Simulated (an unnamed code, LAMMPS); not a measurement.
# Glassy 71SiO2-12Al2O3-17CaO (mol %) (74 atoms): where an added charge goes

Aim: add and remove one electron in glassy 71SiO2-12Al2O3-17CaO (mol %) (74 atoms), with atoms held and relaxed, and read trapping energy and localisation.

Program: the unnamed code. Level of theory: Kohn-Sham DFT, LDA, PAW (set soft_2), plane waves. Results are calculated unless marked as measured.

## Step 1: Set-up

The cell holds 74 atoms: 17 Si, 6 Al, 4 Ca and 47 O. Its edges and angles: a = 9.817 Å, b = 9.817 Å, c = 9.817 Å, α = 90.0°, β = 90.0°, γ = 90.0°. 74 atoms (17 Si, 6 Al, 4 Ca, 47 O) placed at random at 2.49 g/cm³, melted at 4000 K for 10 ps at fixed volume with the Morse and Coulomb pair potential with partial charges (Pedone, Malavasi, Menziani, Cormack and Segre, J. Phys. Chem. B 110, 11780 (2006)). Quenched from 4000 K to 300 K at 500 K/ps and fixed volume, held 10 ps at zero pressure.

What the set-up can't give: The quench rate of 500 K/ps far exceeds what a furnace or splat quench reaches, so expect more defects and frozen-in strain than in a real sample. The network of bonds at the start is that of the classical potential that made the cell, and needn't be the one that DFT or experiment would give. Sampling is at Γ alone, for a cell whose shortest periodic width is 10 Å.

## Step 2: Single point at the start

The forces at the start show how far the geometry lies from a minimum of this functional.

input.yaml

```yaml
crystal:
  lattice:
    - [9.81697, 0.0, 0.0]
    - [0.0, 9.81697, 0.0]
    - [0.0, 0.0, 9.81697]
  atoms:
    - { symbol: Si, position: [0.8336, 0.29343, 0.63079] }
    - { symbol: Si, position: [0.83925, 0.50571, 0.24854] }
    - { symbol: Si, position: [0.76854, 0.57311, 0.551] }
    - { symbol: Si, position: [0.70629, 0.80692, 0.90362] }
    - { symbol: Si, position: [0.96909, 0.18342, 0.91058] }
    - { symbol: Si, position: [0.81894, 0.19906, 0.21005] }
    - { symbol: Si, position: [0.87501, 0.97082, 0.43592] }
    - { symbol: Si, position: [0.3451, 0.87165, 0.74362] }
    - { symbol: Si, position: [0.32806, 0.6848, 0.38817] }
    - { symbol: Si, position: [0.64073, 0.85265, 0.62182] }
    - { symbol: Si, position: [0.03923, 0.75436, 0.27014] }
    - { symbol: Si, position: [0.00588, 0.86077, 0.98251] }
    - { symbol: Si, position: [0.39097, 0.97982, 0.35121] }
    - { symbol: Si, position: [0.21562, 0.38689, 0.8763] }
    - { symbol: Si, position: [0.15807, 0.01922, 0.54788] }
    - { symbol: Si, position: [0.73703, 0.50253, 0.94791] }
    - { symbol: Si, position: [0.51699, 0.25438, 0.8745] }
    - { symbol: Al, position: [0.42787, 0.94306, 0.0311] }
    - { symbol: Al, position: [0.15507, 0.33765, 0.56974] }
    - { symbol: Al, position: [0.49168, 0.18154, 0.16175] }
    - { symbol: Al, position: [0.38558, 0.40122, 0.34905] }
    - { symbol: Al, position: [0.26248, 0.69895, 0.96916] }
    - { symbol: Al, position: [0.55755, 0.20711, 0.5346] }
    - { symbol: Ca, position: [0.14367, 0.38515, 0.17555] }
    - { symbol: Ca, position: [0.4706, 0.50461, 0.67813] }
    - { symbol: Ca, position: [0.56858, 0.6946, 0.18671] }
    - { symbol: Ca, position: [0.11966, 0.65286, 0.68819] }
    - { symbol: O, position: [0.64365, 0.68747, 0.58329] }
    - { symbol: O, position: [0.67756, 0.64307, 0.88042] }
    - { symbol: O, position: [0.8776, 0.35107, 0.25633] }
    - { symbol: O, position: [0.94305, 0.83453, 0.36517] }
    - { symbol: O, position: [0.48545, 0.88914, 0.65172] }
    - { symbol: O, position: [0.72213, 0.87711, 0.76459] }
    - { symbol: O, position: [0.17707, 0.70412, 0.33767] }
    - { symbol: O, position: [0.53448, 0.20596, 0.72202] }
    - { symbol: O, position: [0.21356, 0.37322, 0.41088] }
    - { symbol: O, position: [0.97191, 0.33839, 0.56912] }
    - { symbol: O, position: [0.48326, 0.08387, 0.43076] }
    - { symbol: O, position: [0.00441, 0.01879, 0.92334] }
    - { symbol: O, position: [0.98882, 0.01065, 0.53988] }
    - { symbol: O, position: [0.97162, 0.59825, 0.22896] }
    - { symbol: O, position: [0.90227, 0.64449, 0.59924] }
    - { symbol: O, position: [0.42614, 0.81785, 0.36442] }
    - { symbol: O, position: [0.65226, 0.21033, 0.2135] }
    - { symbol: O, position: [0.63043, 0.38067, 0.91662] }
    - { symbol: O, position: [0.76591, 0.55428, 0.38474] }
    - { symbol: O, position: [0.10731, 0.75893, 0.90574] }
    - { symbol: O, position: [0.73625, 0.4439, 0.64157] }
    - { symbol: O, position: [0.38357, 0.3054, 0.203] }
    - { symbol: O, position: [0.19799, 0.1669, 0.6033] }
    - { symbol: O, position: [0.37633, 0.33819, 0.87741] }
    - { symbol: O, position: [0.22294, 0.51723, 0.9743] }
    - { symbol: O, position: [0.19523, 0.42295, 0.72428] }
    - { symbol: O, position: [0.48229, 0.363, 0.48063] }
    - { symbol: O, position: [0.10891, 0.27656, 0.93145] }
    - { symbol: O, position: [0.4025, 0.56644, 0.30079] }
    - { symbol: O, position: [0.87987, 0.21921, 0.77504] }
    - { symbol: O, position: [0.05467, 0.84095, 0.13448] }
    - { symbol: O, position: [0.88965, 0.47442, 0.91817] }
    - { symbol: O, position: [0.7274, 0.92012, 0.50587] }
    - { symbol: O, position: [0.881, 0.19808, 0.05614] }
    - { symbol: O, position: [0.3555, 0.71847, 0.80053] }
    - { symbol: O, position: [0.50476, 0.14482, 0.9915] }
    - { symbol: O, position: [0.40853, 0.02373, 0.19819] }
    - { symbol: O, position: [0.21363, 0.89776, 0.64904] }
    - { symbol: O, position: [0.3416, 0.95822, 0.88156] }
    - { symbol: O, position: [0.86559, 0.08113, 0.30831] }
    - { symbol: O, position: [0.23723, 0.99739, 0.40531] }
    - { symbol: O, position: [0.73305, 0.52613, 0.11773] }
    - { symbol: O, position: [0.35896, 0.77732, 0.08599] }
    - { symbol: O, position: [0.31336, 0.63135, 0.53615] }
    - { symbol: O, position: [0.85068, 0.80509, 0.97883] }
    - { symbol: O, position: [0.59369, 0.86072, 0.01178] }
    - { symbol: O, position: [0.72802, 0.2043, 0.53179] }
kpoints:
  mp_grid: { grid: [1, 1, 1] }
hamiltonian:
  xc: lda
scf:
  occupations: { method: gaussian, width: 0.05 }
output:
  forces: true
```

Run with:

```bash
$ dft run input.yaml --threads 4 --pin off --max-ram 8192MiB --backend cpu --events-out ev --progress --plain --runs-dir out
```

Numbers of over 12 decimals in the logs are rounded to 6 here.

Log:

```text
Engine: dft, x86_64-unknown-linux-gnu
Pseudopotentials: kind: paw
Pseudopotential: Si, paw, valence charge 4, recommended cutoff 420 eV (normal), Si.paw
Pseudopotential: Al, paw, valence charge 3, recommended cutoff 420 eV (normal), Al.paw
Pseudopotential: Ca, paw, valence charge 10, recommended cutoff 420 eV (normal), Ca.paw
Pseudopotential: O, paw, valence charge 6, recommended cutoff 420 eV (normal), O.paw
Functional definition: SPW92
  exchange = slater_x
  correlation = pw_c
Crystal: 74 atoms, lattice volume = 946.090 Å³
Basis set: ecut = 420 eV, 18613 PW (Γ)
Bands: 278, of which v1, the nominal top of the filled ones, is band 204 counted from 1 (203 counted from 0)
Symmetry: 1 space group operations
Space group: P1 (ITA 1), of the structure as read, at distance tolerance 9.8e-5 Å
k-points: 1
Non-local potential: Si, projectors of the file, l = 0: 2, l = 1: 2, l = 2: 2
Non-local potential: Al, projectors of the file, l = 0: 2, l = 1: 2, l = 2: 1
Non-local potential: Ca, projectors of the file, l = 0: 3, l = 1: 2, l = 2: 2
Non-local potential: O, projectors of the file, l = 0: 2, l = 1: 2, l = 2: 1
PAW form: soft (Blöchl's): semilocal exchange-correlation on the pseudo side does not see the compensation charge
PAW frozen core: Si, regenerated for the run's functional, and the local potential with it (the file was generated under x = pbe(κ = 0.804, μ = 0.219515), c = pbe(β = 0.066725))
PAW frozen core: Al, regenerated for the run's functional, and the local potential with it (the file was generated under x = pbe(κ = 0.804, μ = 0.219515), c = pbe(β = 0.066725))
PAW frozen core: Ca, regenerated for the run's functional, and the local potential with it (the file was generated under x = pbe(κ = 0.804, μ = 0.219515), c = pbe(β = 0.066725))
PAW frozen core: O, regenerated for the run's functional, and the local potential with it (the file was generated under x = pbe(κ = 0.804, μ = 0.219515), c = pbe(β = 0.066725))
PAW one-centre angular grid: Si, 110 points (default); XC on 64 Gauss nodes
PAW one-centre angular grid: Al, 110 points (default); XC on 64 Gauss nodes
PAW one-centre angular grid: Ca, 110 points (default); XC on 64 Gauss nodes
PAW one-centre angular grid: O, 110 points (default); XC on 64 Gauss nodes
Initial density: superposition of atomic densities (neutral atoms: chi_scale 0, normalization atom), corrected by the library's trained network
Initial wavefunctions: pseudopotential atomic-orbital guess
Functional: x = slater, c = lda
SCF iter   1: F=—  HF=-46702.662211 eV  |F-HF|=—  |Δ(HF+E_count)|=         —  Δρ=1.38e-2  dr2=1.65e0  ethr=1.77e-3  ⟨swp⟩=8.0  Hψ=1541  notcnv=0  defer=33
preconditioner: auto → Resta (q_TF=auto, 2.371 Å⁻¹)  ε∞=3.4  [insulator: Δε(μ)=2.646 eV  Ē_g=15.558 eV  σ=0.050 eV  W_gap=1.00  n_scr=202 (ndim 8)  ℏωp=24.1 eV  f_vac=0.105  D(μ)=0.00/eV (n_scr^D=0)  ε∞_Penn≈3.4]
SCF iter   2: F=—  HF=-46702.199589 eV  |F-HF|=—  |Δ(HF+E_count)|=   4.63e-1  Δρ=3.90e-3  dr2=6.28e-2  ethr=4.05e-4  ⟨swp⟩=2.0  Hψ=468  notcnv=0  defer=67
SCF iter   3: F=—  HF=-46702.183155 eV  |F-HF|=—  |Δ(HF+E_count)|=   1.64e-2  Δρ=1.78e-3  dr2=2.14e-2  ethr=1.54e-5  ⟨swp⟩=2.0  Hψ=362  notcnv=0  defer=25
automatic band count: iteration 3 solves 236 bands in place of 278: the levels show a gap, and the empty bands left out lie too high to hold charge; the band table lists the bands solved (type scf.n_extra_bands for more)
SCF iter   4: F=—  HF=-46702.177489 eV  |F-HF|=—  |Δ(HF+E_count)|=   5.67e-3  Δρ=6.89e-4  dr2=3.90e-3  ethr=5.25e-6  ⟨swp⟩=2.0  Hψ=355  notcnv=0  defer=25
SCF iter   5: F=—  HF=-46702.176680 eV  |F-HF|=—  |Δ(HF+E_count)|=   8.10e-4  Δρ=1.63e-4  dr2=3.16e-4  ethr=9.56e-7  ⟨swp⟩=2.0  Hψ=357  notcnv=0  defer=25
SCF iter   6: F=—  HF=-46702.176739 eV  |F-HF|=—  |Δ(HF+E_count)|=   5.95e-5  Δρ=1.07e-4  dr2=9.52e-5  ethr=7.74e-8  ⟨swp⟩=2.0  Hψ=354  notcnv=0  defer=25
SCF iter   7: F=—  HF=-46702.177850 eV  |F-HF|=—  |Δ(HF+E_count)|=   1.11e-3  Δρ=2.29e-5  dr2=5.59e-6  ethr=2.33e-8  ⟨swp⟩=3.0  Hψ=383  notcnv=0  defer=25
SCF iter   8: F=—  HF=-46702.177851 eV  |F-HF|=—  |Δ(HF+E_count)|=   1.66e-6  Δρ=1.03e-5  dr2=9.43e-7  ethr=1.37e-9  ⟨swp⟩=2.0  Hψ=411  notcnv=0  defer=25
SCF iter   9: F=—  HF=-46702.177851 eV  |F-HF|=—  |Δ(HF+E_count)|=   1.48e-7  Δρ=4.66e-6  dr2=2.09e-7  ethr=2.31e-10  ⟨swp⟩=3.0  Hψ=406  notcnv=0  defer=25
SCF iter  10: F=-46702.177851 eV  HF=-46702.177851 eV  |F-HF|=1.59e-8  |Δ(HF+E_count)|=   4.97e-8  Δρ=1.24e-6  dr2=2.54e-8  ethr=2.45e-11  ⟨swp⟩=4.0  Hψ=786  notcnv=0
SCF 1 converged in 10 iterations: F = -46702.177851 eV  dr2 = 2.54e-8
  greatest PAW one-centre occupation: 0.996 electrons in one spin orbital (limit 2), on the Ca atom at site 26 (counted from 0), in its partial waves of l = 0
SCF converged after 10 iterations
Free energy (F): -46702.177851 eV
Harris-Foulkes:  -46702.177851 eV  (|F-HF|=1.59e-8)
Internal energy: -46702.177851 eV  (E = F + TS)
E sigma→0 (E₀):  -46702.177851 eV
Fermi energy:    6.319704 eV
--- Per-component energies (eV) ---
  E_band       = -1953.583806
  E_kinetic    = 10362.205210
  E_local      = -25888.688646  (includes V_loc(G=0)·N_el)
  E_nonlocal   = 3115.860586
  E_hartree    = 9330.711997
  E_xc         = -5145.965192
  E_vxc        = -6079.147527  (∫ρ·V_xc dr)
  E_paw        = -21156.690233  (= ΣΔE_a)
  E_vpaw       = -2125.365959  (= ΣTr[D̂ρ^β])
  E_aug_tail   = 0.122555  (compensation charges beyond the density's cutoff)
  E_ewald      = -17327.190023
  E_core_change = 7.455894  (= ΣΔE_core)
  E_smearing   = -0.000000  (= −TS)
  E_closure    = -0.000000  (closes the sum)
  Σ components = -46702.177851   (vs F -46702.177851, Δ=0.00e0)
--- Forces (eV/Å), atoms counted from 1 ---
  atom   1  Si    -1.82778110     0.25923573     0.04764744
  atom   2  Si    -1.42980651     0.85733882    -1.03927409
  atom   3  Si     1.49257265     3.11471867     0.43298581
  atom   4  Si    -0.07075854    -2.17110902     2.36364142
  atom   5  Si    -1.82742988    -0.32291190     0.88286603
  atom   6  Si    -2.49870874     1.79077653    -1.26128975
  atom   7  Si    -1.71941316    -0.84692940    -1.26889970
  atom   8  Si     2.07506941     0.20793164     0.55626774
  atom   9  Si     0.64250255    -0.79546491     0.64653535
  atom  10  Si     0.30837854    -2.44386333     0.90592482
  atom  11  Si    -0.39030634    -2.49754193    -0.91156218
  atom  12  Si    -1.34528604     1.02423708    -1.65508360
  atom  13  Si    -0.46290799    -0.02674672     3.01009169
  atom  14  Si     2.22881732    -0.49212275     0.85381029
[...]
atom  73  O     -0.06258994     0.51587299     0.32402300
  atom  74  O      3.10332824     0.44652637     1.08605511
  max |Σ_I F_I| component: 1.07e-4 eV/Å
```

Elapsed: 5.2 s, on 4 threads of Intel Xeon Platinum 8488C (Sapphire Rapids), shared host; peak memory 1.1 GiB.

The r.m.s. force at the start is 1.2 eV/Å.

## Step 3: Relaxation

The atoms are relaxed in the fixed cell, aiming at the force tolerance of the input.

input.yaml

```yaml
crystal:
  lattice:
    - [9.81697, 0.0, 0.0]
    - [0.0, 9.81697, 0.0]
    - [0.0, 0.0, 9.81697]
  atoms:
    [... the 74 atom lines of step 2 ...]
kpoints:
  mp_grid: { grid: [1, 1, 1] }
hamiltonian:
  xc: lda
scf:
  occupations: { method: gaussian, width: 0.05 }
output:
  forces: true
relax:
  f_tol: 0.05
  max_steps: 120
```

Log:

```text
[...]
Crystal: 74 atoms, lattice volume = 946.090 Å³
Basis set: ecut = 420 eV, 18613 PW (Γ)
Bands: 278, of which v1, the nominal top of the filled ones, is band 204 counted from 1 (203 counted from 0)
Symmetry: 1 space group operations
[...]
k-points: 1
[...]
SCF iter   1: F=—  HF=-46702.662211 eV  |F-HF|=—  |Δ(HF+E_count)|=         —  Δρ=1.38e-2  dr2=1.65e0  ethr=1.77e-3  ⟨swp⟩=8.0  Hψ=1541  notcnv=0  defer=33
[...]
SCF iter   7: F=-46702.177850 eV  HF=-46702.177849 eV  |F-HF|=4.61e-7  |Δ(HF+E_count)|=   1.67e-5  Δρ=2.29e-5  dr2=5.65e-6  ethr=1.53e-8  ⟨swp⟩=2.0  Hψ=842  notcnv=0
SCF 1 converged in 7 iterations: F = -46702.177850 eV  dr2 = 5.65e-6
[...]
relax step   1: F+E_penalty+E_count = -46702.17784994 eV  Δ(F+E_penalty+E_count) = +0.000e0 eV  max|allowed force component| = 3.115e0 eV/Å  Δτ_max = 0.0000 Å  (7 SCF iters, dr2 threshold 6.25e-5 eV, accepted)
[...]
relax step   2: F+E_penalty+E_count = -46705.21342729 eV  Δ(F+E_penalty+E_count) = -3.036e0 eV  max|allowed force component| = 1.916e0 eV/Å  Δτ_max = 0.1950 Å  (7 SCF iters, dr2 threshold 1.00e-4 eV, accepted)
[...]
relax step   3: F+E_penalty+E_count = -46707.01915199 eV  Δ(F+E_penalty+E_count) = -1.806e0 eV  max|allowed force component| = 6.468e-1 eV/Å  Δτ_max = 0.2000 Å  (7 SCF iters, dr2 threshold 1.00e-4 eV, accepted)
relax step   4: F+E_penalty+E_count = -46707.38287089 eV  Δ(F+E_penalty+E_count) = -3.637e-1 eV  max|allowed force component| = 3.593e-1 eV/Å  Δτ_max = 0.2000 Å  (7 SCF iters, dr2 threshold 4.77e-5 eV, accepted)
relax step   5: F+E_penalty+E_count = -46707.45930114 eV  Δ(F+E_penalty+E_count) = -7.643e-2 eV  max|allowed force component| = 2.959e-1 eV/Å  Δτ_max = 0.2000 Å  (7 SCF iters, dr2 threshold 1.47e-5 eV, accepted)
relax step   6: F+E_penalty+E_count = -46707.51802902 eV  Δ(F+E_penalty+E_count) = -5.873e-2 eV  max|allowed force component| = 2.699e-1 eV/Å  Δτ_max = 0.0911 Å  (6 SCF iters, dr2 threshold 2.70e-5 eV, accepted)
relax step   7: F+E_penalty+E_count = -46707.51669330 eV  Δ(F+E_penalty+E_count) = +1.336e-3 eV  max|allowed force component| = 2.081e-1 eV/Å  Δτ_max = 0.1006 Å  (6 SCF iters, dr2 threshold 4.94e-5 eV, rejected (line search))
relax step   8: F+E_penalty+E_count = -46707.53709911 eV  Δ(F+E_penalty+E_count) = -1.907e-2 eV  max|allowed force component| = 1.066e-1 eV/Å  Δτ_max = 0.0503 Å  (9 SCF iters, accepted)
relax step   9: F+E_penalty+E_count = -46707.54023391 eV  Δ(F+E_penalty+E_count) = -3.135e-3 eV  max|allowed force component| = 5.500e-2 eV/Å  Δτ_max = 0.0317 Å  (7 SCF iters, accepted)
[...]
relax step  10: F+E_penalty+E_count = -46707.54135993 eV  Δ(F+E_penalty+E_count) = -1.126e-3 eV  max|allowed force component| = 2.511e-2 eV/Å  Δτ_max = 0.0242 Å  (7 SCF iters, accepted)
SCF converged after 7 iterations
Free energy (F): -46707.541360 eV
[...]
Internal energy: -46707.541360 eV  (E = F + TS)
E sigma→0 (E₀):  -46707.541360 eV
Fermi energy:    5.893153 eV
[...]
--- Forces (eV/Å), atoms counted from 1 ---
  atom   1  Si    -0.00477213     0.00443891     0.00080816
  atom   2  Si     0.00319120     0.00120551     0.00113963
  atom   3  Si     0.00297540    -0.00328823     0.00992439
  atom   4  Si     0.00289955    -0.00275156     0.00342795
  atom   5  Si     0.00139002     0.00235510    -0.00003058
  atom   6  Si     0.00380237     0.00037358     0.00707152
  atom   7  Si     0.00062535    -0.00393188    -0.00352995
  atom   8  Si     0.00380819     0.00467017     0.00773888
  atom   9  Si    -0.00589823     0.00217309    -0.00349483
  atom  10  Si    -0.00039379    -0.00338018     0.00578789
  atom  11  Si    -0.00345872     0.00145742     0.00188507
  atom  12  Si     0.00400590    -0.00442314    -0.00340292
  atom  13  Si    -0.00458360     0.00038973     0.01184394
  atom  14  Si    -0.00062648     0.00383031     0.00531735
[...]
atom  73  O     -0.00065542    -0.00122822     0.00009588
  atom  74  O      0.00541113     0.00167747     0.00024018
  max |Σ_I F_I| component: 3.56e-5 eV/Å
--- Relaxed structure (10 steps of the walk, 9 accepted, 0 SCFs on fresh bases) ---
  F+E_penalty+E_count = -46707.54135993 eV   max|allowed force component| = 2.511e-2 eV/Å
  atoms:
    - { symbol: Si, position: [0.832062, 0.290889, 0.641473] }
    - { symbol: Si, position: [0.837002, 0.500757, 0.256811] }
    - { symbol: Si, position: [0.789116, 0.570846, 0.564195] }
    - { symbol: Si, position: [0.714664, 0.797937, 0.920942] }
[...]
- { symbol: O, position: [0.733571, 0.196559, 0.552446] }
```

Elapsed: 29 s, on 4 threads; peak memory 1.1 GiB; 1.8 min of CPU time.

The relaxation converged after 10 steps, 5.36 eV below its start, with a largest force component of 0.025 eV/Å.

[end of part 1 of 3]

[Logs are printed without paths, hosts, clocks, repeated set-up lines and the standing remarks that a program may print on its own settings, such as how far it seeks lower states.]

[Hosts, paths, dates, database ids (printed as entryN), source tags and the programs' standing remarks are cut or masked in the printed files.]
